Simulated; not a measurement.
**MnGa4: parallel and opposed starts**

A self-consistent run ends on one state, which hangs on the start. Several orders of MnGa4 are therefore started and their energies compared.

Calculated with an electronic-structure code; PBE; plane-wave spin-polarised DFT, collinear, PAW, self-consistent single point; PAW set soft_1.

**Measured values to reproduce.**

For MnGa4, cubic PtHg4 type (annealed stoichiometric polycrystalline sample, 1.5 K), “Antiferromagnetic ground state in the MnGa4 intermetallic compound” (2018, arxiv:1802.03256) gives, by neutron powder diffraction: moment (ordered moment per Mn) 0.8 ± 0.03 μB.

Most raw output is cut from this account.

In doubt: couplings from runs with rigid moments are approximate, which bears on exchange couplings and what follows from them.

**1. The starting structure**

The structure is cubic, space group Im-3m (No. 229). Conventional cell: a = 5.544 Å, b = 5.544 Å, c = 5.544 Å, α = 90.00°, β = 90.00°, γ = 90.00°. Nearest to Mn lie 8 Ga at 2.40 Å. Ga has 2 Mn at 2.40 Å nearest. Farther neighbours are not listed.

**2. Run 1 (ferro +)**

The density is converged from the given moments; the state reached depends on that start.

All moments start parallel, the simplest order.

input.yaml

```yaml
crystal:
  lattice:
    - [-2.77186439, 2.77186439, 2.77186439]
    - [2.77186439, -2.77186439, 2.77186439]
    - [2.77186439, 2.77186439, -2.77186439]
  atoms:
    - { symbol: Mn, position: [0.0, 0.0, 0.0], spin: 3.5 }
    - { symbol: Ga, position: [0.0, 0.0, 0.5] }
    - { symbol: Ga, position: [0.0, 0.5, 0.0] }
    - { symbol: Ga, position: [0.5, 0.0, 0.0] }
    - { symbol: Ga, position: [0.5, 0.5, 0.5] }
magnetization:
  spin_polarized: true
kpoints:
  mp_grid: { grid: [8, 8, 8] }
hamiltonian:
  xc: pbe
  pseudopotentials: { kind: paw, paw: { folder: soft_1 } }
scf:
  occupations: { method: fermi_dirac, width: 0.05 }
  lower_state_search: "off"
checkpoint:
  write: ground.run
  compress: false
  write_wavefunctions: false
  write_every: 100000
```

Started as:

```bash
dft run input.yaml --threads 4 --pin off --max-ram 8192MiB --backend cpu --events-out ev --progress --plain --runs-dir out
```

Elapsed: 8.4 s, on 4 threads of Arm Neoverse N1, shared host; peak memory 0.48 GiB.

Site moment by atom:

```
atom  site moment (μB)
 Mn1             0.687
 Ga2            -0.009
 Ga3            -0.009
 Ga4            -0.009
 Ga5            -0.009
```

The run ends ferromagnetic, with moments up to 0.687 μB.

**3. Start 2: antiferro q=(1/2,1/2,1/2) +−**

Wavevectors q are in fractions of the reciprocal vectors of the first cell as typed.

Now an order with opposed moments, at the same cutoff and smearing.

This order needs a doubled cell of 10 atoms.

input.yaml, the sections that differ from step 2:

```yaml
crystal:
  lattice:
    - [-5.54372878, 5.54372878, 5.54372878]
    - [0.0, 0.0, 5.54372878]
    - [0.0, 5.54372878, 0.0]
  atoms:
    - { symbol: Mn, position: [0.0, 0.0, 0.0], spin: 3.5 }
    - { symbol: Mn, position: [0.5, 0.0, 0.0], spin: -3.5 }
    - { symbol: Ga, position: [0.75, 0.0, 0.5] }
    - { symbol: Ga, position: [0.25, 0.0, 0.5] }
    - { symbol: Ga, position: [0.75, 0.5, 0.0] }
    - { symbol: Ga, position: [0.25, 0.5, 0.0] }
    - { symbol: Ga, position: [0.25, 0.0, 0.0] }
    - { symbol: Ga, position: [0.75, 0.0, 0.0] }
    - { symbol: Ga, position: [0.75, 0.5, 0.5] }
    - { symbol: Ga, position: [0.25, 0.5, 0.5] }
kpoints:
  mp_grid: { grid: [4, 8, 8] }
# magnetization, hamiltonian, scf, checkpoint: as in step 2
```

Wall time 13 s (4 threads); peak memory 0.86 GiB; 49 s of CPU time.

Site moment by atom:

```
atom  site moment (μB)
 Mn1              1.11
 Mn2             -1.11
 Ga3              0.00
 Ga4              0.00
 Ga5              0.00
 Ga6              0.00
 Ga7              0.00
 Ga8              0.00
 Ga9              0.00
Ga10              0.00
```

The run ends antiferromagnetic, with moments up to 1.11 μB, 7.88 meV an atom below the first run in free energy.

**4. Run 3 (antiferro q=(0,0,1/2) +−)**

The cell is doubled to 10 atoms to hold this order.

This run holds the same structure in another cell (a 9.602 → 4.801 Å, b 5.544 → 4.801 Å, c 5.544 → 9.602 Å, α 90.0 → 109.5°, β 54.7 → 109.5°, γ 54.7 → 109.5°).

input.yaml, the sections that differ from step 3:

```yaml
crystal:
  lattice:
    - [-2.77186439, 2.77186439, 2.77186439]
    - [2.77186439, -2.77186439, 2.77186439]
    - [5.54372878, 5.54372878, -5.54372878]
  atoms:
    - { symbol: Mn, position: [0.0, 0.0, 0.0], spin: 3.5 }
    - { symbol: Mn, position: [0.0, 0.0, 0.5], spin: -3.5 }
    - { symbol: Ga, position: [0.0, 0.0, 0.25] }
    - { symbol: Ga, position: [0.0, 0.0, 0.75] }
    - { symbol: Ga, position: [0.0, 0.5, 0.0] }
    - { symbol: Ga, position: [0.0, 0.5, 0.5] }
    - { symbol: Ga, position: [0.5, 0.0, 0.0] }
    - { symbol: Ga, position: [0.5, 0.0, 0.5] }
    - { symbol: Ga, position: [0.5, 0.5, 0.25] }
    - { symbol: Ga, position: [0.5, 0.5, 0.75] }
kpoints:
  mp_grid: { grid: [8, 8, 4] }
# magnetization, hamiltonian, scf, checkpoint: as in step 3
```

Wall time 37 s (4 threads); peak memory 1.2 GiB.

Site moment by atom:

```
atom  site moment (μB)
 Mn1             0.459
 Mn2            -0.459
 Ga3             0.000
 Ga4             0.000
 Ga5            -0.009
 Ga6             0.009
 Ga7            -0.009
 Ga8             0.009
 Ga9             0.000
Ga10             0.000
```

The run ends antiferromagnetic, with moments up to 0.459 μB, 6.10 meV an atom above the first run in free energy.

**5. The states side by side**

Lowest of the starts tried; no proof of the ground state. Ranking, by row:

```
                 typed order        final state  order kept  energy over the lowest (meV an atom)  energy (meV a magnetic atom)  largest moment (μB)  net moment (μB a cell)  atoms
antiferro q=(1/2,1/2,1/2) +-  antiferromagnetic         yes                                     0                             0                1.108                       0     10
                     ferro +      ferromagnetic         yes                                 7.884                         39.42                0.687                   0.674      5
    antiferro q=(0,0,1/2) +-  antiferromagnetic         yes                                 13.99                         69.95                0.459                       0     10
```

**6. Do the couplings give these energies?**

Couplings from a run on the lowest state (rigid moments), the nearest shells, then any above a tenth of the largest J:

```
 pair  distance (Å)  mean J (meV)  range within the shell (meV)
Mn–Mn          4.80         -3.33                             0
Mn–Mn          5.54          5.66                             0
Mn–Mn          7.84       -0.0411                             0
Mn–Mn          9.19        -0.113                             0
```

With E = −Σ J e·e over ordered pairs, summed pair by pair out to 9.60 Å, the orders cost (meV a magnetic atom):

```
                 typed order  self-consistent  from the couplings
antiferro q=(1/2,1/2,1/2) +-              0.0                 0.0
                     ferro +             39.4                58.7
    antiferro q=(0,0,1/2) +-             69.9                73.9
```

**7. Outcome**

| Quantity | Value |
| --- | --- |
| lowest state found | antiferromagnetic (typed antiferro q=(1/2,1/2,1/2) +−) |
| largest site moment in that state | 1.11 μB |
| net moment a cell in that state | 0 μB |
| next state | ferromagnetic, 39.4 meV a magnetic atom higher |

In words: Of the runs that finished, the antiferromagnetic state from the start «antiferro q=(1/2,1/2,1/2) +−» lies lowest, with moments up to 1.11 μB, 39 meV a magnetic atom below the next, a ferromagnetic state. The couplings rank the orders as the self-consistent runs do; the largest miss is 19.2 meV, on an order at 39.4 meV.

Caveats: Only free energies at a smearing of 0.05 eV are compared; with states at the Fermi level the differences shift at zero width. Only 3 distinct collinear end states were compared; further patterns, canted and longer-period orders are not in the ranking. Computed site moments are spin alone, inside a sphere; measured ones hold the orbital part as well. The cell is a computed entry of a database, at its computed volume; whether it is the phase that this substance takes at low temperature was not checked, so the results belong to this structure alone. The program's own search for lower states was off in the run that this rests on.

Computed beside measured:

| quantity | measured | PBE |
| --- | --- | --- |
| moment (Mn) (μB) | 0.8 | 1.11 (+38.5 %) |

Measured values from arxiv:1802.03256 (2018).

How well it matches: The moment is off by +38.5 %. No cell relaxation is part of this session.

[Logs and program files are shortened in this print: banners, set-up blocks, solver, clock and traceback lines can be left out without a mark of their own.]

[Logs are printed without paths, hosts, clocks, repeated set-up lines and the standing remarks that a program may print on its own settings, such as how far it seeks lower states.]

[Hosts, paths, dates, database ids (printed as entryN), source tags and the programs' standing remarks are cut or masked in the printed files.]

[Where a cell is said to come from a database of computed structures, the database is the Materials Project.]
